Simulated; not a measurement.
# CdS (Greenockite): spin-orbit coupling beyond the local functionals

Aim: the spin-orbit change of the gap of CdS (Greenockite).

Method: density functionals with and without spin-orbit coupling, plane waves, PAW, in the unnamed code.

**Experimental background.**

- Gap 2.44 eV: direct optical gap from Tauc plot of (alpha h nu)^2; UV-Vis diffuse reflectance, Tauc plot; powder (hydrothermally grown snowflake-like CdS powder, without cocatalyst) (“Electric double layer-mediated polarization field for optimizing photogenerated carrier dynamics and thermodynamics”, 2023, pmc:10275871).

- Gap 2.5963 ± 0.0002 eV: B gap, Gamma7c-Gamma7v, natural isotopic composition; exciton reflectance; bulk crystal (natural CdS) (quoted in “Isotope dependence of band-gap energy”, 2008, arxiv:0807.2152).

- Gap 2.5809 ± 0.0002 eV: A gap, Gamma7c-Gamma9v, natural isotopic composition; exciton reflectance; bulk crystal (natural CdS) (quoted in “Isotope dependence of band-gap energy”, 2008, arxiv:0807.2152).

### 1. Set-up

The structure is hexagonal, space group P6_3mc (No. 186). The conventional cell has a = 4.137 Å, b = 4.137 Å, c = 6.714 Å, α = 90.00°, β = 90.00°, γ = 120.00°. Nearest to Cd lie 4 S at 2.52 to 2.53 Å. Nearest to S lie 4 Cd at 2.52 to 2.53 Å. Farther neighbours and most contacts between anions are not listed.

The cell and positions come from the Crystallography Open Database and are kept as given unless a step says otherwise. The default PAW set here is soft_2. Its files were made with PBE.

### 2. HSE06, 6×6×2 mesh

This step: DFT, HSE06, plane waves, PAW.

Contents of input.yaml:

```yaml
crystal:
  lattice:
    - [4.137, 0.0, 0.0]
    - [-2.0685, 3.5827470955, 0.0]
    - [0.0, 0.0, 6.7144]
  atoms:
    - { symbol: Cd, position: [0.6666666667, 0.3333333333, 0.0] }
    - { symbol: Cd, position: [0.3333333333, 0.6666666667, 0.5] }
    - { symbol: S, position: [0.6666666667, 0.3333333333, 0.375] }
    - { symbol: S, position: [0.3333333333, 0.6666666667, 0.875] }
kpoints:
  mp_grid: { grid: [6, 6, 2] }
  band_path:
    path:
      - [0.0, 0.0, 0.0]
      - [0.5, 0.0, 0.0]
      - [0.33333333, 0.33333333, 0.0]
      - [0.0, 0.0, 0.5]
      - [0.5, 0.0, 0.5]
      - [0.33333333, 0.33333333, 0.5]
    npoints: 1
hamiltonian:
  xc: hse06
scf:
  occupations: { method: fixed }
  n_extra_bands: 5
output:
  eigenvalues: true
```

The run is started by

```sh
> dft run input.yaml --threads 3 --pin off --max-ram 92160MiB --backend cuda --events-out ev --progress --plain --runs-dir out --devices 1 --max-vram 13GiB
```

Numbers of over 12 decimals in the logs are rounded to 6 here.

Output:

```text
scf.n_extra_bands = 5 over 26 filled bands (N_el = 52.0): the run solves 31 bands
GPUs: using 1 of 1 available (devices: 1).
Engine: dft, x86_64-unknown-linux-gnu
Pseudopotentials: kind: paw
Pseudopotential: Cd, paw, valence charge 20, recommended cutoff 420 eV (normal), Cd.paw
Pseudopotential: S, paw, valence charge 6, recommended cutoff 420 eV (normal), S.paw
Functional definition: HSE06
  parameter a = 0.25
  parameter omega = 0.11/bohr
  exchange = pbe_x - a*pbe_x_sr(omega) + a*exact_x_sr(omega)
  correlation = pbe_c
davidson cushion auto → on  (no smearing: the cushion is to keep the highest requested band from converging to the state above it; pin scf.eigensolver.cushion to override)
device memory: the entry about to start is reckoned to put 0.9 GiB on a device that reports 36.5 GiB free (of which the cap on the GPU budget leaves the run 13.0 GiB)
GPU FFT provider: cuFFT
GPU libraries: cuBLAS 13.8.2, cuFFT 12.4.0, cuSOLVER 12.3.4
Crystal: 4 atoms, lattice volume = 99.520 Å³
Basis set: ecut = 420 eV, 1943 PW (Γ)
Bands: 31, of which v1, the nominal top of the filled ones, is band 26 counted from 1 (25 counted from 0)
Symmetry: 12 space group operations
Space group: P63mc (ITA 186), of the structure as read, at distance tolerance 4.6e-5 Å
k-points: 14 of 72
Non-local potential: Cd, projectors of the file, l = 0: 3, l = 1: 2, l = 2: 2, l = 3: 1
Non-local potential: S, projectors of the file, l = 0: 2, l = 1: 2, l = 2: 2
PAW form: soft (Blöchl's): semilocal exchange-correlation on the pseudo side does not see the compensation charge
PAW frozen core: Cd, regenerated for the run's functional, and the local potential with it (the file was generated under x = pbe(κ = 0.804, μ = 0.219515), c = pbe(β = 0.066725))
PAW frozen core: S, regenerated for the run's functional, and the local potential with it (the file was generated under x = pbe(κ = 0.804, μ = 0.219515), c = pbe(β = 0.066725))
PAW one-centre angular grid: Cd, 590 points (default); XC on 64 Gauss nodes
PAW one-centre angular grid: S, 110 points (default); XC on 64 Gauss nodes
Initial density: superposition of atomic densities (neutral atoms: chi_scale 0, normalization atom), corrected by the library's trained network
Initial wavefunctions: pseudopotential atomic-orbital guess
GPU buffer pool allocated for 40500 grid points (all kernels)
GPU transforms: local potential and band sums: pruned to the plane-wave sphere, on 27×27×45
Functional: x = pbe(κ = 0.804, μ = 0.219515), c = pbe(β = 0.066725), warm-up for x = pbe(κ = 0.804, μ = 0.219515) + 0.25 (exact − pbe) at short range (hse, ω = 0.207870 Å⁻¹), c = pbe(β = 0.066725); HSE06 as pw.x's `hse` composes it (authors' and Libxc's form: `xc: wpbeh`)
[...]
GPU transforms: local potential and band sums: pruned to the plane-wave sphere, on 27×27×45
Exchange kernel: α = 0.2500, screened, ω = 0.2079 Å⁻¹, Wigner–Seitz truncation, v(0) = 1033.8021 eV·Å³, q-mesh 6×6×2, nearest image of the exchange supercell L = 13.43 Å, pair-density grid 20×20×30, without the augmentation charges, whose exchange is taken in its separable form by FFT convolution over the k-point mesh (sized by the pseudopotential files, 24×24×45 at the most), smooth part of the exact exchange by density-matrix convolution in up to 2.94 GiB of GPU memory as planned if the GPU has room (build and FFT work areas not counted)
Frozen-core exchange: fock
SCF iter   1: F=—  HF=-18324.386307 eV  |F-HF|=—  |Δ(HF+E_count)|=         —  Δρ=4.90e-5  dr2=6.63e-7  ethr=4.79e-7  ⟨swp⟩=3.1  Hψ=1059  notcnv=0
preconditioner: auto → none  [insulator: Δε(μ)=2.245 eV  Ē_g=13.261 eV  n_scr=22 (ndim 8)  ℏωp=22.3 eV  f_vac=0.130]
SCF iter   2: F=—  HF=-18324.386307 eV  |F-HF|=—  |Δ(HF+E_count)|=   5.48e-8  Δρ=1.67e-5  dr2=1.61e-7  ethr=1.21e-9  ⟨swp⟩=3.9  Hψ=1397  notcnv=0
SCF iter   3: F=-18324.386307 eV  HF=-18324.386307 eV  |F-HF|=1.42e-8  |Δ(HF+E_count)|=   2.54e-8  Δρ=4.57e-6  dr2=4.08e-8  ethr=2.42e-10  ⟨swp⟩=3.0  Hψ=1288  notcnv=0
SCF 3 converged in 3 iterations: F = -18324.386307 eV  dr2 = 4.08e-8
hybrid outer 2: dexx = +4.068e-7 eV, tail = 1.25e-7 eV, Δε = 2.76e-3 eV (about 1.65e-4 eV left of the loop's levels)
device memory: the entry about to start is reckoned to put 0.5 GiB on a device that reports 39.9 GiB free (of which the cap on the GPU budget leaves the run 13.0 GiB)
NSCF: frozen V_eff on 6 k-points
hybrid SCF converged: 2 outer / 9 inner (+2 warm-up), last move |dexx| = 4.07e-7 eV, tail = 1.25e-7 eV
Stability not checked: this state was not tested for a lower state beside it, because the functional holds exact exchange (a hybrid, or Hartree-Fock), whose exchange loop this test does not read (fock_operator; see scf.lower_state_search)
Free energy (F): -18324.386308 eV
Frozen-core exchange: fock
Harris-Foulkes:  -18324.386308 eV  (|F-HF|=1.42e-8)
Internal energy: -18324.386308 eV  (E = F + TS)
E sigma→0 (E₀):  -18324.386308 eV
Fermi energy:    6.221301 eV
--- Per-component energies (eV) ---
  E_band       = -1142.079105
  E_kinetic    = 1225.565755
  E_local      = -8051.300392  (includes V_loc(G=0)·N_el)
  E_nonlocal   = 125.723412
  E_hartree    = 3702.970168
  E_xc         = -438.006235
  E_vxc        = -491.380564  (∫ρ·V_xc dr)
  E_exx        = -199.370919  (= α·E_x^exact, valence–valence)
  E_paw        = -9288.881636  (= ΣΔE_a)
  E_vpaw       = -957.900162  (= ΣTr[D̂ρ^β])
  E_aug_tail   = 0.000032  (compensation charges beyond the density's cutoff)
  E_ewald      = -5399.695785
  E_core_change = -1.390708  (= ΣΔE_core)
  E_smearing   = -0.000000  (= −TS)
  E_closure    = -0.000000  (closes the sum)
  Σ components = -18324.386308   (vs F -18324.386308, Δ=3.64e-12)
--- Band table (eV; the first three rows and the last of 14) ---
  k-point 0: bands = [... 22 lower, 5.3923, 6.1740, 6.2213, 6.2213, 8.4659, 10.1128, 13.8483, 13.8483, ... 1 higher]
  k-point 1: bands = [... 22 lower, 5.7925, 5.7925, 5.7925, 5.7925, 10.1609, 10.1609, 13.5478, 13.5478, ... 1 higher]
  k-point 2: bands = [... 22 lower, 5.0334, 5.0568, 5.9561, 6.0227, 9.5826, 11.0107, 13.0846, 14.1993, ... 1 higher]
  k-point 13: bands = [... 22 lower, 3.6296, 3.6296, 5.0204, 5.0204, 11.7818, 11.7818, 13.3333, 13.3333, ... 1 higher]
```

Run time: 19 s. Hardware: 1 × NVIDIA H100 80GB HBM3 (shared by 6 runs) with 3 threads of AMD EPYC 7R13 (Zen 3), shared host; peak memory 1.3 GiB; 22 s of CPU time.

In the SCF lines HF is the Harris–Foulkes energy and dr2 the Hartree energy of the density residual, in eV; the loop may stop once dr2 is under the threshold and the program's other checks hold. Hψ counts applications of the Hamiltonian.

This step gave:

* gap: 2.245 eV
* valence top at: Γ
* conduction bottom at: Γ
* least direct gap: 2.245 eV
* exact-exchange fraction: 0.25

The gap is direct, at Γ.

### 3. HSE06+SOC, 6×6×2 mesh

The many-body steps leave out spin-orbit coupling, so its effect is taken from a two-component run, with twice the bands.

This step: DFT, HSE06 with spin-orbit coupling, plane waves, PAW.

Edit input.yaml of step 2 so:

```diff
@@ -25,3 +25,6 @@
   occupations: { method: fixed }
-  n_extra_bands: 5
+  n_extra_bands: 10
+magnetization:
+  noncollinear: true
+  spin_orbit: true
 output:
```

Output:

```text
[...]
GPUs: using 1 of 1 available (devices: 1).
[...]
non-collinear run that drives no moment, with spin-orbit: no starting moment large enough to seed its density (crystal.atoms[].spin), no starting occupations that ask for one, no magnetisation constraint and no magnetic field, so the semilocal B_xc is pinned to zero
[...]
GPU FFT provider: cuFFT
GPU libraries: cuBLAS 13.8.2, cuFFT 12.4.0, cuSOLVER 12.3.4
Crystal: 4 atoms, lattice volume = 99.520 Å³
Basis set: ecut = 420 eV, 1943 PW (Γ)
Bands: 62, of which v1, the nominal top of the filled ones, is band 52 counted from 1 (51 counted from 0)
Symmetry: 12 space group operations + 12 with time reversal
[...]
k-points: 14 of 72
Projection manifold: j_resolved (fully-relativistic pseudo-atomic orbitals)
[...]
GPU buffer pool allocated for 40500 grid points (all kernels)
[...]
SCF iter   1: F=—  HF=-18321.079801 eV  |F-HF|=—  |Δ(HF+E_count)|=         —  Δρ=2.88e-2  dr2=7.26e-1  dr2_m=0.00e0 (ungated)  ethr=1.00e-1  |M|=0.00e0 ∫|m|=0.00e0 μB  |m|>n=0.0e0 m-floor=0.0e0 τ_xc=0.0e0  β_m=0.30  ⟨swp⟩=6.3  Hψ=3034  notcnv=0
[...]
SCF iter   5: F=-18321.005426 eV  HF=-18321.005431 eV  |F-HF|=5.73e-6  |Δ(HF+E_count)|=   3.74e-5  Δρ=3.14e-4  dr2=5.51e-5  dr2_m=0.00e0 (ungated)  ethr=9.05e-7  |M|=0.00e0 ∫|m|=0.00e0 μB  |m|>n=0.0e0 m-floor=0.0e0 τ_xc=0.0e0  ⟨swp⟩=3.0  Hψ=2058  notcnv=0
SCF 1 stopped early in 5 iterations: F = -18321.005426 eV  dr2 = 5.51e-5
[...]
GPU FFT provider: cuFFT
GPU libraries: cuBLAS 13.8.2, cuFFT 12.4.0, cuSOLVER 12.3.4
Projection manifold: j_resolved (fully-relativistic pseudo-atomic orbitals)
[...]
GPU buffer pool allocated for 40500 grid points (all kernels)
[...]
Frozen-core exchange: fock
SCF iter   1: F=—  HF=-18322.526952 eV  |F-HF|=—  |Δ(HF+E_count)|=         —  Δρ=6.43e-3  dr2=3.16e-2  dr2_m=0.00e0 (ungated)  ethr=1.06e-6  |M|=0.00e0 ∫|m|=0.00e0 μB  |m|>n=0.0e0 m-floor=0.0e0 τ_xc=0.0e0  β_m=0.30  ⟨swp⟩=7.4  Hψ=4598  notcnv=0
[...]
SCF iter   5: F=-18322.532929 eV  HF=-18322.532934 eV  |F-HF|=5.04e-6  |Δ(HF+E_count)|=   2.33e-4  Δρ=1.05e-4  dr2=1.45e-5  dr2_m=0.00e0 (ungated)  ethr=1.85e-7  |M|=0.00e0 ∫|m|=0.00e0 μB  |m|>n=0.0e0 m-floor=0.0e0 τ_xc=0.0e0  ⟨swp⟩=3.9  Hψ=2331  notcnv=0
SCF 2 stopped early in 5 iterations: F = -18322.532929 eV  dr2 = 1.45e-5
[...]
hybrid outer 1: dexx = +1.657e-2 eV, tail = 7.19e-5 eV
GPU FFT provider: cuFFT
GPU libraries: cuBLAS 13.8.2, cuFFT 12.4.0, cuSOLVER 12.3.4
Projection manifold: j_resolved (fully-relativistic pseudo-atomic orbitals)
GPU buffer pool allocated for 40500 grid points (all kernels)
[...]
Frozen-core exchange: fock
SCF iter   1: F=—  HF=-18322.532999 eV  |F-HF|=—  |Δ(HF+E_count)|=         —  Δρ=4.20e-5  dr2=1.05e-6  dr2_m=0.00e0 (ungated)  ethr=6.92e-7  |M|=0.00e0 ∫|m|=0.00e0 μB  |m|>n=0.0e0 m-floor=0.0e0 τ_xc=0.0e0  β_m=0.30  ⟨swp⟩=3.0  Hψ=2078  notcnv=0
[...]
SCF iter   4: F=-18322.532999 eV  HF=-18322.532999 eV  |F-HF|=7.93e-9  |Δ(HF+E_count)|=   4.60e-8  Δρ=3.34e-6  dr2=5.83e-8  dr2_m=0.00e0 (ungated)  ethr=1.65e-11  |M|=0.00e0 ∫|m|=0.00e0 μB  |m|>n=0.0e0 m-floor=0.0e0 τ_xc=0.0e0  ⟨swp⟩=2.0  Hψ=4127  notcnv=0
SCF 3 converged in 4 iterations: F = -18322.532999 eV  dr2 = 5.83e-8
[...]
NSCF: frozen V_eff on 6 k-points
[...]
Magnetization: |M| = 0.0000 μB,  M = (+0.0000, +0.0000, +0.0000) μB
Absolute magnetization: 0.0000 μB (∫|m|)
  site 0: m = (+0.0000, +0.0000, +0.0000) μB, |m| = 0.0000 μB  (R = 1.04 Å)
  site 1: m = (+0.0000, +0.0000, +0.0000) μB, |m| = 0.0000 μB  (R = 1.04 Å)
  site 2: m = (+0.0000, +0.0000, +0.0000) μB, |m| = 0.0000 μB  (R = 1.04 Å)
  site 3: m = (+0.0000, +0.0000, +0.0000) μB, |m| = 0.0000 μB  (R = 1.04 Å)
Free energy (F): -18322.533000 eV
Frozen-core exchange: fock
[...]
Internal energy: -18322.533000 eV  (E = F + TS)
E sigma→0 (E₀):  -18322.533000 eV
Fermi energy:    6.244054 eV
[...]
--- Band table (eV; the first three rows and the last of 14) ---
  k-point 0: bands = [... 48 lower, 6.2236, 6.2236, 6.2441, 6.2441, 8.4664, 8.4664, 10.1120, 10.1120, ... 6 higher]
  k-point 1: bands = [... 48 lower, 5.8195, 5.8195, 5.8195, 5.8195, 10.1593, 10.1593, 10.1593, 10.1593, ... 6 higher]
  k-point 2: bands = [... 48 lower, 5.9347, 5.9677, 6.0204, 6.0419, 9.5763, 9.5887, 11.0039, 11.0148, ... 6 higher]
  k-point 13: bands = [... 48 lower, 5.0130, 5.0130, 5.0271, 5.0271, 11.7578, 11.7578, 11.8020, 11.8020, ... 6 higher]
```

Run time: 47 s. Hardware: 1 × NVIDIA H100 80GB HBM3 (shared by 6 runs) with 3 threads; peak memory 1.8 GiB; 83 s of CPU time.

Numbers from this step:

```
gap                     : 2.222 eV
valence top at          : Γ
conduction bottom at    : Γ
least direct gap        : 2.222 eV
exact-exchange fraction : 0.25
```

The gap stands −0.02 eV against HSE06.

### 4. Together

Times are wall times on 1 × NVIDIA H100 80GB HBM3 (shared by 6 runs) with 3 threads of AMD EPYC 7R13 (Zen 3), shared host, good to a factor of about two.

```
level  gap (eV)  with coupling (eV)  change (eV)  time  with coupling
HSE06      2.24                2.22        −0.02  19 s           47 s
```

### 5. Outcome

| Item | Value |
| --- | --- |
| HSE06 | 2.24 eV |
| HSE06+SOC | 2.22 eV |

Spin-orbit coupling changes the gap by −0.02 eV and the least direct gap by −0.02 eV. Against experiment, by HSE06+SOC: the direct gap of 2.22 eV lies −0.22 eV from the measured 2.44 eV (direct, 2023); the direct gap of 2.22 eV lies −0.37 eV from the measured 2.5963 ± 0.0002 eV (exciton, quoted 2008); the direct gap of 2.22 eV lies −0.36 eV from the measured 2.5809 ± 0.0002 eV (exciton, quoted 2008). An exciton line or allowed optical edge lies below the quasiparticle gap by the binding energy; a forbidden edge can push the onset above it. The lattice is static and excitons are left out.

[Paths, hosts, dates, memory and timing lines, banners, echoed tables and standing remarks are left out of the program output.]

[Logs are printed without paths, hosts, clocks, repeated set-up lines and the standing remarks that a program may print on its own settings, such as how far it seeks lower states.]

[Runs of the session that timed out or met a known fault of the program may be left out.]

[Cells called generated may have been cut or substituted from an entry of the Crystallography Open Database or the Materials Project.]

[Hosts, paths, dates, database ids (printed as entryN), source tags and the programs' standing remarks are cut or masked in the printed files.]

[A measured exciton line marks the direct gap, and lies below it by the binding energy; an indirect gap isn't to be set against it.]
